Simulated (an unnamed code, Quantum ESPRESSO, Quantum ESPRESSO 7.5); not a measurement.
# Work-function anisotropy of Pd

Which face of Pd holds its electrons most tightly, and does packing explain the order?

Main program and level: Quantum ESPRESSO 7.5; plane-wave DFT, PBE, GBRV ultrasoft pseudopotentials (geometry and cross-check by the unnamed code with PAW datasets; geometry under PBE).

**What experiment says.**

“Anisotropic work function of elemental crystals” (2019, arxiv:1902.07811) quotes from earlier work for Pd (clean single-crystal faces): work function of (111) (clean (111) face) 5.67 eV; work function of (100) (clean (100) face) 5.48 eV; work function of (110) (clean (110) face) 5.07 eV.

This is a report of a sequence of runs, with most program output left out.

### Step 1. Starting point

The cell holds 5 atoms: 5 Pd. Its edges and angles: a = 2.751 Å, b = 2.751 Å, c = 24.984 Å, α = 90.0°, β = 90.0°, γ = 60.0°. It derives from Pd. Vacuum lies along c.

As a file:

```cif
data_structure
_symmetry_space_group_name_H-M 'P 1'
_symmetry_Int_Tables_number 1
_cell_length_a 2.7506
_cell_length_b 2.7506
_cell_length_c 24.9836
_cell_angle_alpha 90.000
_cell_angle_beta 90.000
_cell_angle_gamma 60.000
_cell_volume 163.70
loop_
_atom_site_label
_atom_site_type_symbol
_atom_site_fract_x
_atom_site_fract_y
_atom_site_fract_z
_atom_site_occupancy
Pd1 Pd 0.66667 0.66667 0.32021 1
Pd2 Pd 0.00000 0.00000 0.41011 1
Pd3 Pd 0.33333 0.33333 0.50000 1
Pd4 Pd 0.66667 0.66667 0.58989 1
Pd5 Pd 0.00000 0.00000 0.67979 1
```

### Step 2. Relaxation with the unnamed code of (111)

The geometry comes first, from a plane-wave PAW code, so that the later runs on this slab share one structure.

File input.yaml:

```yaml
crystal:
  lattice:
    - [2.7506453788, 0.0, 0.0]
    - [1.3753226894, 2.3821287749, 0.0]
    - [0.0, 0.0, 24.9835701886]
  atoms:
    - { symbol: Pd, position: [0.6666666667, 0.6666666667, 0.3202104399] }
    - { symbol: Pd, position: [0.0, 0.0, 0.4101052199] }
    - { symbol: Pd, position: [0.3333333333, 0.3333333333, 0.5] }
    - { symbol: Pd, position: [0.6666666667, 0.6666666667, 0.5898947801] }
    - { symbol: Pd, position: [0.0, 0.0, 0.6797895601] }
kpoints:
  mp_grid: { grid: [12, 12, 1] }
hamiltonian:
  xc: pbe
scf:
  occupations: { method: fermi_dirac, width: 0.1 }
  convergence: { dr2_threshold: 1.0e-08 }
efield:
  axis: 3
  dipole_correction: true
  ramp_position: 0.97
  ramp_width: 0.04
relax:
  f_tol: 0.01
  constraints: [{ sites: [2] }]
output:
  write_potential: true
  write_density: true
  volumetric_format: npy
```

Command:

```console
$ dft run input.yaml --threads 4 --pin off --max-ram 8192MiB --backend cpu --events-out ev --progress --plain --runs-dir out
```

The job ended after 14 s (4 threads of Arm Neoverse V2, shared host; peak memory 0.53 GiB; 53 s of CPU time).

Relaxation path:

```
step  energy less that of the first step (eV)  largest force component (eV/Å)
   1                                   0.0000                          0.3156
   2                                  -0.0271                          0.1212
   3                                  -0.0318                          0.0100
```

The atoms that moved most (Å):

```
atom     dx     dy      dz  length
 Pd5  0.000  0.000   0.109   0.109
 Pd1  0.000  0.000  -0.109   0.109
 Pd4  0.000  0.000   0.052   0.052
 Pd2  0.000  0.000  -0.052   0.052
```

The relaxed structure:

```xyz
5
Lattice="2.7506 0.0000 0.0000 1.3753 2.3821 0.0000 0.0000 0.0000 24.9836" Properties=species:S:1:pos:R:3
Pd    2.7506    1.5881    7.8911
Pd    0.0000    0.0000   10.1941
Pd    1.3753    0.7940   12.4918
Pd    2.7506    1.5881   14.7895
Pd    0.0000    0.0000   17.0925
```

The relaxation lowers the energy by 6 meV an atom. Held were the atoms numbered 3; the forces quoted are those on the free ones.

This step gave:

* free energy: -34863.3339 eV
* energy at zero smearing: -34863.1648 eV
* smearing term TS: 0.3383 eV
* Fermi energy: 6.036 eV
* symmetry operations: 6
* work function of the upper face: 5.252 eV
* work function of the lower face: 5.253 eV
* dipole along the normal: 3.46e-5 e·Å

### Step 3. Self-consistent run of (111), PBE

Both faces of the slab are alike, so a plain periodic cell serves and symmetry is kept.

Level of this step: plane-wave DFT, PBE, GBRV ultrasoft pseudopotentials (Quantum ESPRESSO 7.5).

File 111.pbe.in:

```
&control
  prefix = '111.pbe'
  outdir = './out'
  pseudo_dir = './pseudo'
  calculation = 'scf'
  tprnfor = .true.
/
&system
  ibrav = 0
  nat = 5
  ntyp = 1
  ecutwfc = 40
  ecutrho = 200
  occupations = 'smearing'
  smearing = 'mv'
  degauss = 0.02
/
&electrons
  conv_thr = 1e-07
  mixing_beta = 0.4
  electron_maxstep = 120
  mixing_mode = 'local-TF'
/
ATOMIC_SPECIES
  Pd  106.4200  pd_pbe_v1.4.uspp.F.UPF
CELL_PARAMETERS angstrom
  2.75064537883287 0.00000000000000 0.00000000000000
  1.37532268941643 2.38212877487154 0.00000000000000
  0.00000000000000 0.00000000000000 24.98357018860000
ATOMIC_POSITIONS crystal
  Pd  0.666666666667 0.666666666667 0.315852043282
  Pd  -0.000000000000 0.000000000000 0.408031980735
  Pd  0.333333333333 0.333333333333 0.500000000000
  Pd  0.666666666667 0.666666666667 0.591968071299
  Pd  0.000000000000 -0.000000000000 0.684147981818
K_POINTS automatic
  12 12 1 0 0 0
```

Command:

```console
$ OMP_NUM_THREADS=1 mpirun -n 4 pw.x -nk 4 -in 111.pbe.in > 111.pbe.out
```

This step gave:

- free energy: -13516.2971 eV
- Fermi energy: 5.536 eV

### Step 4. Electrostatic potential of (111)

plot_num = 11 writes the bare and Hartree potential. It leaves out exchange and correlation, which fade slowly, so it flattens close to the surface.

File 111.pbe.pot.in:

```
&inputpp
  prefix = '111.pbe'
  outdir = './out'
  filplot = '111.pbe.pot.dat'
  plot_num = 11
/
```

Command:

```console
$ OMP_NUM_THREADS=1 mpirun -n 4 pp.x -in 111.pbe.pot.in > 111.pbe.pot.out
```

Read from the output:

- work function of the upper face: 5.264 eV
- slope of the potential above: 2.10e-4 eV/Å
- upper vacuum line continued to the top atoms, over the Fermi level: 5.263 eV
- work function of the lower face: 5.265 eV
- slope of the potential below: -1.23e-4 eV/Å
- lower vacuum line continued to the bottom atoms, over the Fermi level: 5.264 eV

The potential energy, planar mean oscillates, so the rows of the table below give means over windows of 2.31 Å about each position, cut where the curve ends. Its maxima inside the range that stand out by 2 % of the span (Å: eV): 9.0: 1.29, 11.3: 1.05, 13.6: 1.05, 16.0: 1.29. Its minima: 7.9: -12.0, 10.2: -12.1, 12.5: -12.1, 14.8: -12.1, 17.1: -12.0.

Electrostatic potential energy of an electron; zero at the Fermi level. The potential energy, planar mean by z; means over each step:

```
z (Å)  potential energy, planar mean (eV)
 1.16                                5.26
 3.46                                5.26
 5.77                                4.61
 8.08                               -5.42
10.39                               -5.68
12.70                               -5.73
15.01                               -5.64
17.32                               -5.04
19.63                                5.06
21.94                                5.26
24.25                                5.26
```

### Step 5. SCF with pw.x of (111), PBEsol

The same atoms under a second functional.

Level of this step: plane-wave DFT, PBEsol, GBRV ultrasoft pseudopotentials (Quantum ESPRESSO 7.5).

111.pbesol.in is the input of step 3 with these lines changed:

```diff
@@ -1,3 +1,3 @@
 &control
-  prefix = '111.pbe'
+  prefix = '111.pbesol'
   outdir = './out'
@@ -24,3 +24,3 @@
 ATOMIC_SPECIES
-  Pd  106.4200  pd_pbe_v1.4.uspp.F.UPF
+  Pd  106.4200  pd_pbesol_v1.4.uspp.F.UPF
 CELL_PARAMETERS angstrom
```

Command:

```console
$ OMP_NUM_THREADS=1 mpirun -n 4 pw.x -nk 4 -in 111.pbesol.in > 111.pbesol.out
```

Read from the output:

| Quantity | Value |
| --- | --- |
| free energy | -13511.6847 eV |
| Fermi energy | 5.39 eV |

### Step 6. Electrostatic potential of (111)

File 111.pbesol.pot.in:

```
&inputpp
  prefix = '111.pbesol'
  outdir = './out'
  filplot = '111.pbesol.pot.dat'
  plot_num = 11
/
```

Command:

```console
$ OMP_NUM_THREADS=1 mpirun -n 4 pp.x -in 111.pbesol.pot.in > 111.pbesol.pot.out
```

Numbers from this step:

- work function of the upper face: 5.399 eV
- slope of the potential above: 1.86e-4 eV/Å
- upper vacuum line continued to the top atoms, over the Fermi level: 5.398 eV
- work function of the lower face: 5.399 eV
- slope of the potential below: -1.08e-4 eV/Å
- lower vacuum line continued to the bottom atoms, over the Fermi level: 5.399 eV

On (111) the work function under PBEsol lies +0.13 eV from PBE's.

### Step 7. Geometry from the unnamed code of (100)

Level of this step: plane-wave DFT, PBE, unnamed-code PAW (unnamed code).

input.yaml, the sections that differ from step 2:

```yaml
crystal:
  lattice:
    - [2.7506453788, 0.0, 0.0]
    - [0.0, 2.7506453788, 0.0]
    - [0.0, 0.0, 23.78]
  atoms:
    - { symbol: Pd, position: [0.0, 0.0, 0.3364171573] }
    - { symbol: Pd, position: [0.5, 0.5, 0.4182085786] }
    - { symbol: Pd, position: [0.0, 0.0, 0.5] }
    - { symbol: Pd, position: [0.5, 0.5, 0.5817914214] }
    - { symbol: Pd, position: [0.0, 0.0, 0.6635828427] }
# kpoints, hamiltonian, scf, efield, relax, output: as in step 2
```

Command:

```console
$ dft run input.yaml --threads 4 --pin off --max-ram 8192MiB --backend cpu --events-out ev --progress --plain --runs-dir out
```

It took 21 s on 4 threads; peak memory 0.56 GiB.

The steps of the relaxation:

```
step  energy less that of the first step (eV)  largest force component (eV/Å)
   1                                   0.0000                          0.2083
   2                                  -0.0249                          0.0762
   3                                  -0.0280                          0.0038
```

The atoms that moved most (Å):

```
atom     dx     dy      dz  length
 Pd5  0.000  0.000   0.100   0.100
 Pd1  0.000  0.000  -0.100   0.100
 Pd4  0.000  0.000   0.062   0.062
 Pd2  0.000  0.000  -0.062   0.062
```

The relaxation lowers the energy by 6 meV an atom. Held were the atoms numbered 3; the forces quoted are those on the free ones.

Read from the output:

- free energy: -34862.9732 eV
- energy at zero smearing: -34862.8097 eV
- smearing term TS: 0.3271 eV
- Fermi energy: 5.113 eV
- symmetry operations: 8
- work function of the upper face: 5.096 eV
- work function of the lower face: 5.096 eV
- dipole along the normal: 1.11e-5 e·Å

### Step 8. Self-consistent run of (100), PBE

Level of this step: plane-wave DFT, PBE, GBRV ultrasoft pseudopotentials (Quantum ESPRESSO 7.5).

File 100.pbe.in:

```
&control
  prefix = '100.pbe'
  outdir = './out'
  pseudo_dir = './pseudo'
  calculation = 'scf'
  tprnfor = .true.
/
&system
  ibrav = 0
  nat = 5
  ntyp = 1
  ecutwfc = 40
  ecutrho = 200
  occupations = 'smearing'
  smearing = 'mv'
  degauss = 0.02
/
&electrons
  conv_thr = 1e-07
  mixing_beta = 0.4
  electron_maxstep = 120
  mixing_mode = 'local-TF'
/
ATOMIC_SPECIES
  Pd  106.4200  pd_pbe_v1.4.uspp.F.UPF
CELL_PARAMETERS angstrom
  2.75064537880000 0.00000000000000 0.00000000000000
  0.00000000000000 2.75064537880000 0.00000000000000
  0.00000000000000 0.00000000000000 23.78000000000000
ATOMIC_POSITIONS crystal
  Pd  0.000000000000 0.000000000000 0.332218194508
  Pd  0.500000000000 0.500000000000 0.415586101500
  Pd  0.000000000000 0.000000000000 0.500000000000
  Pd  0.500000000000 0.500000000000 0.584413899914
  Pd  0.000000000000 0.000000000000 0.667781813061
K_POINTS automatic
  12 12 1 0 0 0
```

Command:

```console
$ OMP_NUM_THREADS=1 mpirun -n 4 pw.x -nk 4 -in 100.pbe.in > 100.pbe.out
```

This step gave:

* free energy: -13515.9401 eV
* Fermi energy: 4.649 eV

### Step 9. Electrostatic potential of (100)

File 100.pbe.pot.in:

```
&inputpp
  prefix = '100.pbe'
  outdir = './out'
  filplot = '100.pbe.pot.dat'
  plot_num = 11
/
```

Command:

```console
$ OMP_NUM_THREADS=1 mpirun -n 4 pp.x -in 100.pbe.pot.in > 100.pbe.pot.out
```

Read from the output:

```
work function of the upper face                                       : 5.121 eV
slope of the potential above                                          : 1.64e-4 eV/Å
upper vacuum line continued to the top atoms, over the Fermi level    : 5.120 eV
work function of the lower face                                       : 5.121 eV
slope of the potential below                                          : -1.13e-4 eV/Å
lower vacuum line continued to the bottom atoms, over the Fermi level : 5.120 eV
```

Electrostatic potential energy of an electron; zero at the Fermi level. Potential energy, planar mean against z:

```
z (Å)  potential energy, planar mean (eV)
  0.0                                5.12
  0.5                                5.12
  1.0                                5.12
  1.5                                5.12
  2.0                                5.12
  2.5                                5.12
  3.0                                5.12
  3.5                                5.12
  4.0                                5.12
  4.5                                5.12
  5.0                                5.10
  5.5                                5.05
  6.0                                4.84
  6.5                                4.05
  7.0                               0.549
  7.5                               -6.79
  8.0                               -9.36
  8.5                               -4.39
  9.0                               -1.36
  9.5                               -7.30
 10.0                               -9.42
 10.5                               -4.42
 11.0                               -1.30
 11.5                               -7.28
 12.0                               -9.55
 12.5                               -4.55
 13.0                               -1.24
 13.5                               -7.16
 14.0                               -9.48
 14.5                               -4.58
 15.0                               -1.29
 15.5                               -7.10
 16.0                               -9.28
 16.5                               -3.70
 17.0                                2.77
 17.5                                4.53
 18.0                                4.96
 18.5                                5.08
 19.0                                5.11
 19.5                                5.12
 20.0                                5.12
 20.5                                5.12
 21.0                                5.12
 21.5                                5.12
 22.0                                5.12
 22.5                                5.12
 23.0                                5.12
 23.5                                5.12
```

### Step 10. Self-consistent run of (100), PBEsol

Level of this step: plane-wave DFT, PBEsol, GBRV ultrasoft pseudopotentials (Quantum ESPRESSO 7.5).

100.pbesol.in is the input of step 8 with these lines changed:

```diff
@@ -1,3 +1,3 @@
 &control
-  prefix = '100.pbe'
+  prefix = '100.pbesol'
   outdir = './out'
@@ -24,3 +24,3 @@
 ATOMIC_SPECIES
-  Pd  106.4200  pd_pbe_v1.4.uspp.F.UPF
+  Pd  106.4200  pd_pbesol_v1.4.uspp.F.UPF
 CELL_PARAMETERS angstrom
```

Command:

```console
$ OMP_NUM_THREADS=1 mpirun -n 4 pw.x -nk 4 -in 100.pbesol.in > 100.pbesol.out
```

This step gave:

```
free energy  : -13511.2245 eV
Fermi energy : 4.508 eV
```

### Step 11. Potential by pp.x of (100)

File 100.pbesol.pot.in:

```
&inputpp
  prefix = '100.pbesol'
  outdir = './out'
  filplot = '100.pbesol.pot.dat'
  plot_num = 11
/
```

Command:

```console
$ OMP_NUM_THREADS=1 mpirun -n 4 pp.x -in 100.pbesol.pot.in > 100.pbesol.pot.out
```

Numbers from this step:

- work function of the upper face: 5.244 eV
- slope of the potential above: 1.44e-4 eV/Å
- upper vacuum line continued to the top atoms, over the Fermi level: 5.244 eV
- work function of the lower face: 5.244 eV
- slope of the potential below: -9.80e-5 eV/Å
- lower vacuum line continued to the bottom atoms, over the Fermi level: 5.244 eV

On (100) the work function under PBEsol lies +0.12 eV from PBE's.

### Step 12. Relaxation with the unnamed code of (110)

Level of this step: plane-wave DFT, PBE, unnamed-code PAW (unnamed code).

System of this step: Pd(110), 7 layers. The cell holds 7 atoms: 7 Pd. Its edges and angles: a = 3.890 Å, b = 2.751 Å, c = 24.252 Å, α = 90.0°, β = 90.0°, γ = 90.0°. It derives from Pd. Vacuum lies along c.

input.yaml, the sections that differ from step 7:

```yaml
crystal:
  lattice:
    - [3.89, 0.0, 0.0]
    - [0.0, 2.7506453788, 0.0]
    - [0.0, 0.0, 24.2519361364]
  atoms:
    - { symbol: Pd, position: [0.0, 0.0, 0.3298705701] }
    - { symbol: Pd, position: [0.5, 0.5, 0.3865803801] }
    - { symbol: Pd, position: [0.0, 0.0, 0.44329019] }
    - { symbol: Pd, position: [0.5, 0.5, 0.5] }
    - { symbol: Pd, position: [0.0, 0.0, 0.55670981] }
    - { symbol: Pd, position: [0.5, 0.5, 0.6134196199] }
    - { symbol: Pd, position: [0.0, 0.0, 0.6701294299] }
kpoints:
  mp_grid: { grid: [8, 12, 1] }
relax:
  f_tol: 0.01
  constraints: [{ sites: [2, 3, 4] }]
# hamiltonian, scf, efield, output: as in step 7
```

Command:

```console
$ dft run input.yaml --threads 4 --pin off --max-ram 8192MiB --backend cpu --events-out ev --progress --plain --runs-dir out
```

Wall time 48 s (4 threads); peak memory 0.92 GiB.

Relaxation path:

```
step  energy less that of the first step (eV)  largest force component (eV/Å)
   1                                   0.0000                          0.5598
   2                                  -0.0458                          0.0515
   3                                  -0.0470                          0.0031
```

Forces are held to the 4 operations that the run works with; a distortion that breaks them can't arise in this run.

The atoms that moved most (Å):

```
atom     dx     dy      dz  length
 Pd2  0.000  0.000  -0.090   0.090
 Pd6  0.000  0.000   0.090   0.090
 Pd7  0.000  0.000   0.020   0.020
 Pd1  0.000  0.000  -0.020   0.020
```

The relaxed structure:

```cif
data_structure
_symmetry_space_group_name_H-M 'P 1'
_symmetry_Int_Tables_number 1
_cell_length_a 3.8900
_cell_length_b 2.7506
_cell_length_c 24.2519
_cell_angle_alpha 90.000
_cell_angle_beta 90.000
_cell_angle_gamma 90.000
_cell_volume 259.50
loop_
_atom_site_label
_atom_site_type_symbol
_atom_site_fract_x
_atom_site_fract_y
_atom_site_fract_z
_atom_site_occupancy
Pd1 Pd 0.00000 0.00000 0.32904 1
Pd2 Pd 0.50000 0.50000 0.38286 1
Pd3 Pd 0.00000 0.00000 0.44329 1
Pd4 Pd 0.50000 0.50000 0.50000 1
Pd5 Pd 0.00000 0.00000 0.55671 1
Pd6 Pd 0.50000 0.50000 0.61714 1
Pd7 Pd 0.00000 0.00000 0.67096 1
```

The relaxation lowers the energy by 7 meV an atom. Held were the atoms numbered 3, 4 and 5; the forces quoted are those on the free ones.

Read from the output:

- free energy: -48808.0188 eV
- energy at zero smearing: -48807.7788 eV
- smearing term TS: 0.4801 eV
- Fermi energy: 4.944 eV
- symmetry operations: 4
- work function of the upper face: 4.872 eV
- work function of the lower face: 4.872 eV
- dipole along the normal: 1.46e-5 e·Å

### Step 13. Ground state of (110), PBE

Level of this step: plane-wave DFT, PBE, GBRV ultrasoft pseudopotentials (Quantum ESPRESSO 7.5).

File 110.pbe.in:

```
&control
  prefix = '110.pbe'
  outdir = './out'
  pseudo_dir = './pseudo'
  calculation = 'scf'
  tprnfor = .true.
/
&system
  ibrav = 0
  nat = 7
  ntyp = 1
  ecutwfc = 40
  ecutrho = 200
  occupations = 'smearing'
  smearing = 'mv'
  degauss = 0.02
/
&electrons
  conv_thr = 1e-07
  mixing_beta = 0.4
  electron_maxstep = 120
  mixing_mode = 'local-TF'
/
ATOMIC_SPECIES
  Pd  106.4200  pd_pbe_v1.4.uspp.F.UPF
CELL_PARAMETERS angstrom
  3.89000000000000 0.00000000000000 0.00000000000000
  0.00000000000000 2.75064537880000 0.00000000000000
  0.00000000000000 0.00000000000000 24.25193613640000
ATOMIC_POSITIONS crystal
  Pd  0.000000000000 0.000000000000 0.329043530321
  Pd  0.500000000000 0.500000000000 0.382863098598
  Pd  0.000000000000 0.000000000000 0.443290190000
  Pd  0.500000000000 0.500000000000 0.500000000000
  Pd  0.000000000000 0.000000000000 0.556709810000
  Pd  0.500000000000 0.500000000000 0.617136899493
  Pd  0.000000000000 0.000000000000 0.670956496094
K_POINTS automatic
  8 12 1 0 0 0
```

Command:

```console
$ OMP_NUM_THREADS=1 mpirun -n 4 pw.x -nk 4 -in 110.pbe.in > 110.pbe.out
```

Read from the output:

* free energy: -18922.1537 eV
* Fermi energy: 4.489 eV

(Part 1 of 2 ends here.)

[Logs are printed without paths, hosts, clocks, repeated set-up lines and the standing remarks that a program may print on its own settings, such as how far it seeks lower states.]

[Hosts, paths, dates, database ids (printed as entryN), source tags and the programs' standing remarks are cut or masked in the printed files.]

[Maps of the electrostatic potential energy from the unnamed code leave out the sawtooth potential of an applied field or a dipole correction, so their vacuum need not be flat; planar profiles and work functions include it.]
